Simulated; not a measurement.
# Charge state 0 of Cl_i (6-fold void) in YWClO4 (C2/m), part 2 of 3

One charge state (0) of a self-interstitial in YWClO4 (C2/m), run in a cell of 56 host atoms with 1 Cl put in.

Plane-wave PAW DFT, PBEsol and r2SCAN; relaxation and single points of a defect supercell.

So far: The starting structure; Geometry, PBEsol.

## (2) Geometry, PBEsol (continued)

Level of this step: plane-wave PAW DFT, PBEsol; relaxation of all atoms of a defect supercell; PAW set soft_1.

Step by step:

```csv
step,energy less that of the first step (eV),largest force component (eV/Å)
1,0.0000,4.0249
2,-2.0477,0.5855
3,-2.3691,0.4284
4,-2.5039,0.2065
5,-2.5246,0.1709
6,-2.5334,0.0677
7,-2.5359,0.0272
8,-2.5369,0.0145
```

The atoms that moved most (Å, from the sites as typed, ahead of the random displacement, the mean shift of all atoms taken out):

```csv
atom,dx,dy,dz,length
Cl57,-0.284,-0.150,0.358,0.481
Cl18,0.019,-0.393,-0.030,0.395
O28,-0.006,0.337,0.129,0.361
Cl22,0.029,-0.333,-0.096,0.348
O56,-0.016,0.290,-0.016,0.291
O40,0.114,0.001,0.093,0.147
O49,0.018,0.118,0.006,0.119
Cl19,0.009,0.102,-0.035,0.108
```

The largest force component ends at 0.0145 eV/Å, within the tolerance of 0.02 eV/Å. The energy fell by 2.54 eV, counted from the randomly displaced start.

Neighbours of Cl57 at the end:

```csv
atom,distance (Å)
Cl18,2.521
W16,2.659
O56,2.783
O28,2.877
O36,3.051
O29,3.103
Cl22,3.106
O49,3.142
O38,3.199
```

## (3) Levels and charges at this geometry

Defect states can disperse in a cell of this size, so the energy is taken again at a 2×2×2 shifted mesh, on the relaxed structure. This run also reports how far each state near the gap is spread, and the spin density at the nuclei.

The sampling is now a 2×2×2 shifted mesh.

File q0_M1.point/input.yaml:

```yaml
crystal:
  checkpoint: "../q0_M1.relax.run"
  host: checkpoint
basis:
  ecutwfc: 420
  xc_grid: 2
hamiltonian:
  xc: pbesol
  pseudopotentials: { kind: paw, paw: { folder: soft_1 }, xc_functional: pbe }
kpoints:
  mp_grid: { grid: [2, 2, 2], shift: [0.5, 0.5, 0.5] }
magnetization:
  spin_polarized: true
  initial_magnetization: 1
  spin_locking: { lock_magnetization: hard }
scf:
  occupations: { method: fermi_dirac, width: 0.01 }
  max_iter: 80
output:
  forces: true
  eigenvalues: true
  charged_corrections:
    epsilon: [[3.76, 0.0, 0.07], [0.0, 3.38, 0.0], [0.07, 0.0, 3.7]]
    static_epsilon: [[9.63, 0.0, -0.08], [0.0, 8.78, 0.0], [-0.08, 0.0, 8.85]]
    defect_position: [0.383192, 0.61277, 0.876004]
  eigenstates: { localisation: true }
  populations: true
  efg: {}
checkpoint:
  read: "../q0_M1.relax.run"
  write: "../q0_M1.point.run"
  compress: false
  write_wavefunctions: false
  write_every: 100000
```

Launch:

```
> dft run input.yaml --threads 4 --pin off --max-ram 7536MiB --backend cpu --events-out ev --progress --plain --runs-dir out
```

Numbers of over 12 decimals in the logs are rounded to 6 here.

What it wrote:

```text
[...]
crystal.checkpoint: the structure is that of <dir>, a `relax` run, at its step 8: its result, under pbesol at a charge of 0 e; 57 atoms read, 0 with a starting moment; crystal.structure_sha256 for this input is
Y, W: output.efg is read without spin–orbit coupling, which moves field gradients at and beside such atoms by some per cent and up to a factor of two; PAW files take it under magnetization.noncollinear and magnetization.spin_orbit
[...]
Crystal: 57 atoms, lattice volume = 962.033 Å³
Basis set: ecut = 420 eV, 18833 PW (Γ), exchange–correlation on 144×144×180 points (8 copies of the dense FFT grid, shifted against one another)
Bands: 285, of which v1, the nominal top of the filled ones, is band 228 counted from 1 (227 counted from 0)
Symmetry: 1 space group operations
[...]
k-points: 4 of 8 (time reversal used)
[...]
Stability of the state it starts from, as read at its close in the collinear treatment: not read negative (Ritz values of 1 − χ₀K, real part plus size of imaginary part, from 1.0 to 1.2, by its mixing steps under no symmetry); [...]
Starting moments: Σ|m| = 1 μB on 57 of 57 sites; this step starts from the density that it was given
[...]
iter 1 solved again at ethr=1.46e-7 eV; its pass at ethr=3.10e-3 eV (dr2=6.63e-4 eV) is discarded
[...]
SCF iter   7: F=-139980.252465 eV  HF=-139980.252465 eV  |F-HF|=2.33e-9  |Δ(HF+E_count)|=   3.65e-8  Δρ=6.06e-7 (↑6.03e-7 ↓6.06e-7)  dr2=1.42e-8  dr2_m=5.53e-10  M=1.000 μB ∫|m|=1.084 μB  ethr=1.46e-11  ⟨swp⟩=3.1  Hψ=5187  notcnv=0
SCF 1 converged in 7 iterations: F = -139980.252465 eV  dr2 = 1.42e-8
[...]
SCF converged after 7 iterations
[...]
Magnetization: 1.0000 μB (228.0000 up, 227.0000 down)
Absolute magnetization: 1.0846 μB (∫|ρ↑−ρ↓|, with the PAW one-centre terms)
[...]
Per-site moments (μB) at R_I (Å): [(-2.738947979665602e-5, 0.935311), (-7.271656746471686e-5, 0.935324), (-0.000719318, 0.925531), [... 54 left out ...]
Free energy (F): -139980.252465 eV
[...]
Internal energy: -139980.252465 eV  (E = F + TS)
E sigma→0 (E₀):  -139980.252465 eV
Fermi energy:    6.034306 (↑ 7.156123, ↓ 5.913904) eV
[...]
--- Forces (eV/Å), atoms counted from 1 ---
  atom   1  Y      0.00443304     0.00026564     0.00272580
  atom   2  Y     -0.00389025    -0.00368545     0.00079544
  [... 6 atoms left out ...]
  atom   9  W      0.02589071     0.02228324     0.04783525
  [... 6 atoms left out ...]
  atom  16  W     -0.00010640    -0.01337260    -0.01205189
  [... 1 atom left out ...]
  atom  18  Cl    -0.00220732    -0.00444478     0.01919256
  [... 3 atoms left out ...]
  atom  22  Cl    -0.00455253     0.00039876    -0.00719839
  [... 5 atoms left out ...]
  atom  28  O     -0.00285095    -0.00729020    -0.01216845
  atom  29  O     -0.00939069     0.00922782     0.00416665
  [... 8 atoms left out ...]
  atom  38  O     -0.00721884    -0.00644965    -0.00161027
  [... 10 atoms left out ...]
  atom  49  O     -0.00973312    -0.00922177    -0.01717223
  [... 6 atoms left out ...]
  atom  56  O      0.01023680     0.02423281    -0.00582973
  atom  57  Cl     0.00668610     0.01346678    -0.00990190
  max |Σ_I F_I| component: 3.17e-5 eV/Å
--- PAW observables at the nuclei: V_zz in 10²¹ V/m², potentials from the cell's mean, atoms counted from 1 ---
  [... 16 lines on atoms farther from the defect left out ...]
  atom   9  W  V_zz =   +15.907341   η = 0.1093   by run symmetry: allowed
            electrostatic potential = -14805.563697 V   contact ρ = 10260766.775412 e/Å³   contact ρ_s (e/Å³): all electrons -0.062664, valence -0.063097
  [... 12 lines on atoms farther from the defect left out ...]
  atom  16  W  V_zz =   +22.513709   η = 0.1667   by run symmetry: allowed
[...]
atom  18  Cl V_zz =   +15.593268   η = 0.2473   by run symmetry: allowed
[...]
atom  22  Cl V_zz =    +4.583867   η = 0.9239   by run symmetry: allowed
[...]
atom  28  O  V_zz =    +2.516310   η = 0.2212   by run symmetry: allowed
[...]
atom  29  O  V_zz =    +2.216499   η = 0.7456   by run symmetry: allowed
[...]
atom  38  O  V_zz =    -2.995725   η = 0.5486   by run symmetry: allowed
[...]
atom  49  O  V_zz =    +1.964820   η = 0.8666   by run symmetry: allowed
[...]
atom  56  O  V_zz =    +2.004825   η = 0.9112   by run symmetry: allowed
[...]
atom  57  Cl V_zz =   +25.189095   η = 0.4841   by run symmetry: allowed
[...]
--- Band table (eV; the first three rows and the last of 8) ---
[...]
[... further k-points left out ...]
--- Löwdin populations: 57 sites ---
  site symbol       q [e]    m [muB]
     0      Y      9.9292    -0.0001
     1      Y      9.9186    -0.0002
  [... 6 atoms left out ...]
     8      W     12.1896    -0.0008
  [... 6 atoms left out ...]
    15      W     12.2323    -0.0098
  [... 1 atom left out ...]
    17     Cl      7.1476     0.3739
  [... 3 atoms left out ...]
    21     Cl      7.3340     0.0008
  [... 5 atoms left out ...]
    27      O      6.5797     0.0067
    28      O      6.5782     0.0140
  [... 8 atoms left out ...]
    37      O      6.5746     0.0006
  [... 10 atoms left out ...]
    48      O      6.5438     0.0048
  [... 6 atoms left out ...]
    55      O      6.5405     0.0494
    56     Cl      7.1603     0.5194
  spilling = 0.004754 (of n_electrons = 455.000000)
```

The job ended after 3.3 min (4 threads of Arm Neoverse V1, shared host; peak memory 5.4 GiB).

Under PBEsol at a 2×2×2 shifted mesh the largest force component on this structure is 0.05 eV/Å.

States next to the filling edge at the first k-point, on the run's own zero (eigenstates.tsv). The participation number counts the atoms that a state is spread over, of 57; bands count from 0.

```csv
spin,band,energy (eV),occupation,participation,largest share on,share
down,221,4.933,1.00,9.1,Cl57,0.28
down,222,4.962,1.00,11.5,Cl19,0.18
down,223,5.032,1.00,11.6,Cl21,0.14
down,224,5.082,1.00,7.7,Cl19,0.27
down,225,5.350,1.00,6.2,Cl20,0.22
down,226,5.405,1.00,6.4,Cl22,0.30
down,227,6.426,0.00,2.8,Cl57,0.48
down,228,8.859,0.00,24.0,W15,0.12
down,229,8.872,0.00,23.2,W16,0.11
down,230,8.976,0.00,21.8,W15,0.13
down,231,9.067,0.00,13.0,W16,0.23
up,222,4.954,1.00,9.8,Cl19,0.19
up,223,5.005,1.00,9.7,Cl19,0.16
up,224,5.067,1.00,8.2,Cl19,0.26
up,225,5.314,1.00,6.5,Cl22,0.31
up,226,5.367,1.00,6.6,Cl20,0.21
up,227,5.628,1.00,3.3,Cl57,0.42
up,228,8.856,0.00,23.5,W15,0.12
up,229,8.870,0.00,22.2,W16,0.12
up,230,8.973,0.00,22.0,W15,0.12
up,231,9.062,0.00,12.9,W16,0.23
up,232,9.112,0.00,19.3,W12,0.13
```

Under PBEsol at the first k-point of a 2×2×2 shifted mesh, the highest filled state is spin up, spread over 3 of 57 atoms, and the lowest empty one, 0.80 eV above it, is spin down, spread over 3 of 57 atoms.

Löwdin populations of the atoms near the centre, and their excess over far atoms of the same element, which can also hold differences between inequivalent host sites (the log counts sites from 0):

```csv
atom,distance from the centre (Å),electrons,excess
Cl57,0.48,7.160,-0.193
O29,2.70,6.578,0.012
O56,2.80,6.540,-0.026
O49,2.84,6.544,-0.022
Cl18,2.87,7.148,-0.205
W16,2.89,12.232,0.051
Cl22,2.91,7.334,-0.019
O28,3.00,6.580,0.014
```

The largest moments in the atoms' spheres: Cl57 0.43, Cl18 0.31, O56 0.04, O29 0.01, Cl23 0.01, O45 0.01 μB.

Isotropic hyperfine couplings from the contact spin densities (Fermi contact term with core polarisation, no dipolar part), the largest:

```csv
atom,isotope,distance from the centre (Å),contact spin density (e/Å³),A (MHz)
Cl18,35Cl,2.87,1.19,77.5
Cl57,35Cl,0.48,0.858,55.7
W16,183W,2.89,-0.243,-6.8
O56,17O,2.80,0.0656,-5.9
O29,17O,2.70,0.0396,-3.6
O45,17O,5.31,0.0352,-3.2
O25,17O,5.19,0.0224,-2.0
W9,183W,3.07,-0.0627,-1.8
W13,183W,5.25,-0.0502,-1.4
Y6,89Y,4.59,-0.0369,1.2
```

## (4) Single point on the relaxed structure, r2SCAN

r2SCAN on the same structure is run to see how far the result rests on the functional, though not on the errors that semilocal functionals share; the sampling changes too, to one point at (¼, ¼, ¼), so differences hold both changes. This run also reports how far each state near the gap is spread, and the spin density at the nuclei.

The sampling is now one point at (¼, ¼, ¼).

File q0_M1.r2scan/input.yaml:

```yaml
crystal:
  checkpoint: "../q0_M1.relax.run"
  host: checkpoint
basis:
  ecutwfc: 500
  xc_grid: 2
hamiltonian:
  xc: r2scan
  pseudopotentials: { kind: paw, paw: { folder: soft_1 } }
kpoints:
  mp_grid: { grid: [1, 1, 1], shift: [0.25, 0.25, 0.25] }
magnetization:
  spin_polarized: true
  initial_magnetization: 1
  spin_locking: { lock_magnetization: hard }
scf:
  occupations: { method: fermi_dirac, width: 0.01 }
  max_iter: 80
output:
  forces: true
  eigenvalues: true
  charged_corrections:
    epsilon: [[3.76, 0.0, 0.07], [0.0, 3.38, 0.0], [0.07, 0.0, 3.7]]
    static_epsilon: [[9.63, 0.0, -0.08], [0.0, 8.78, 0.0], [-0.08, 0.0, 8.85]]
    defect_position: [0.383192, 0.61277, 0.876004]
  eigenstates: { localisation: true }
  populations: true
  efg: {}
  band_densities: [{ bands: [v1, v1] }, { bands: [c1, c1] }]
  write_density: true
  write_potential: true
  volumetric_format: npy
checkpoint:
  write: "../q0_M1.r2scan.run"
  compress: false
  write_wavefunctions: false
  write_every: 100000
```

What it wrote:

```text
[...]
Warning: This run holds its total moment fixed (magnetization.spin_locking.lock_magnetization: hard) and mixes its density by anderson or broyden (scf.mixing.algorithm, typed or taken by auto). [...]
[...]
Crystal: 57 atoms, lattice volume = 962.033 Å³
Basis set: ecut = 500 eV, 24433 PW (Γ), exchange–correlation on 150×160×192 points (8 copies of the dense FFT grid, shifted against one another)
Bands: 285, of which v1, the nominal top of the filled ones, is band 228 counted from 1 (227 counted from 0)
Symmetry: 1 space group operations
[...]
k-points: 1
[...]
Starting moments: Σ|m| = 1 μB on 2 of 57 sites
[...]
--- Band table (eV) ---
[...]
--- Löwdin populations: 57 sites ---
  site symbol       q [e]    m [muB]
     0      Y      9.8101    -0.0003
     1      Y      9.8002    -0.0002
  [... 6 atoms left out ...]
     8      W     12.0697    -0.0017
  [... 6 atoms left out ...]
    15      W     12.1084    -0.0141
  [... 1 atom left out ...]
    17     Cl      7.1791     0.3806
  [... 3 atoms left out ...]
    21     Cl      7.3760     0.0004
  [... 5 atoms left out ...]
    27      O      6.6307     0.0058
    28      O      6.6294     0.0090
  [... 8 atoms left out ...]
    37      O      6.6260     0.0005
  [... 10 atoms left out ...]
    48      O      6.5912     0.0066
  [... 6 atoms left out ...]
    55      O      6.5903     0.0464
    56     Cl      7.1650     0.5480
  spilling = 0.004703 (of n_electrons = 455.000000)
--- Band densities, each state counted as filled ---
  window                                       electrons  max residual (eV)  cut levels
  bands: [v1, v1]                    1.000000 + 1.000000             3.8e-5           0
  bands: [c1, c1]                    1.000000 + 1.000000             2.8e-5           0
[key lines of the parts left out:]
SCF converged after 16 iterations
Magnetization: 1.0000 μB (228.0000 up, 227.0000 down)
Free energy (F): -142085.190684 eV
Fermi energy:    5.881244 (↑ 7.107654, ↓ 5.841243) eV
```

It took 2.3 min on 4 threads; peak memory 4.1 GiB.

Under r2SCAN at one point at (¼, ¼, ¼) the largest force component on this structure is 0.36 eV/Å, so it isn't at rest in these settings.

Under r2SCAN at one point at (¼, ¼, ¼), the highest filled state is spin up, spread over 4 of 57 atoms, and the lowest empty one, 1.37 eV above it, is spin down, spread over 3 of 57 atoms.

The largest moments in the atoms' spheres: Cl57 0.46, Cl18 0.33, O56 0.04, O29 0.01, Cl23 0.01, O25 0.01 μB.

Contact couplings A = (2/3) μ0 ge μB gN μN ρs / (2S h), for each element's most abundant magnetic isotope:

```csv
atom,isotope,distance from the centre (Å),contact spin density (e/Å³),A (MHz)
Cl18,35Cl,2.87,1.80,116.8
Cl57,35Cl,0.48,1.56,101.1
O56,17O,2.80,0.102,-9.2
W16,183W,2.89,-0.303,-8.5
O29,17O,2.70,0.0478,-4.3
```

Spin density in the ac plane at fractional y = 0.613, through the centre, with atoms of Y and Cl and O within 0.45 Å of it.

Ten even steps from '0' (-0.01 e/Å³) to '9' (0.20 e/Å³), each cell a mean:
```
0000000000000000000000000000
0000000000122100000000000000
0000000000399410000000000000
0000000000058410000000000000
0000000000000000000000000000
0000000000010000000000000000
0000000000000000000000000000
0000000000000000000000000000
0000000000000000000000000000
0000000000000000000000000000
0000000000000000000000000000
0000000000000000000000000000
0000000000000000000000000000
0000000000000000000000000000
0000000000000000000000000000
0000000000000000000000000000
0000000000000000000000000000
0000000000000000000000000000
0000000000000000000000000000
0000000000000000000000000000
0000000000000000000000000000
0000000000000000000000000000
0000000000000000000000000000
0000000000000000000000000000
```
Columns run along a (10.0 Å), rows up along c (12.5 Å). Atoms in or near the plane, at fractional coordinates: Y at (0.94, 0.05), Y at (0.94, 0.56), Cl at (0.12, 0.38), Cl at (0.09, 0.86), O at (0.63, 0.37), O at (0.66, 0.88), O at (0.68, 0.13), O at (0.42, 0.09), O at (0.41, 0.58), Cl at (0.41, 0.83).

(Continued in part 3 of 3.)

[Logs are printed without paths, hosts, clocks, repeated set-up lines and the standing remarks that a program may print on its own settings, such as how far it seeks lower states.]

[Hosts, paths, dates, database ids (printed as entryN), source tags and the programs' standing remarks are cut or masked in the printed files.]

[A defect's name tells the site on which it was built; relaxed atoms can leave that site.]

[For some hosts the program warned that the k-mesh of the response run may be too coarse for force constants and the static dielectric constant; such warnings are not shown here.]
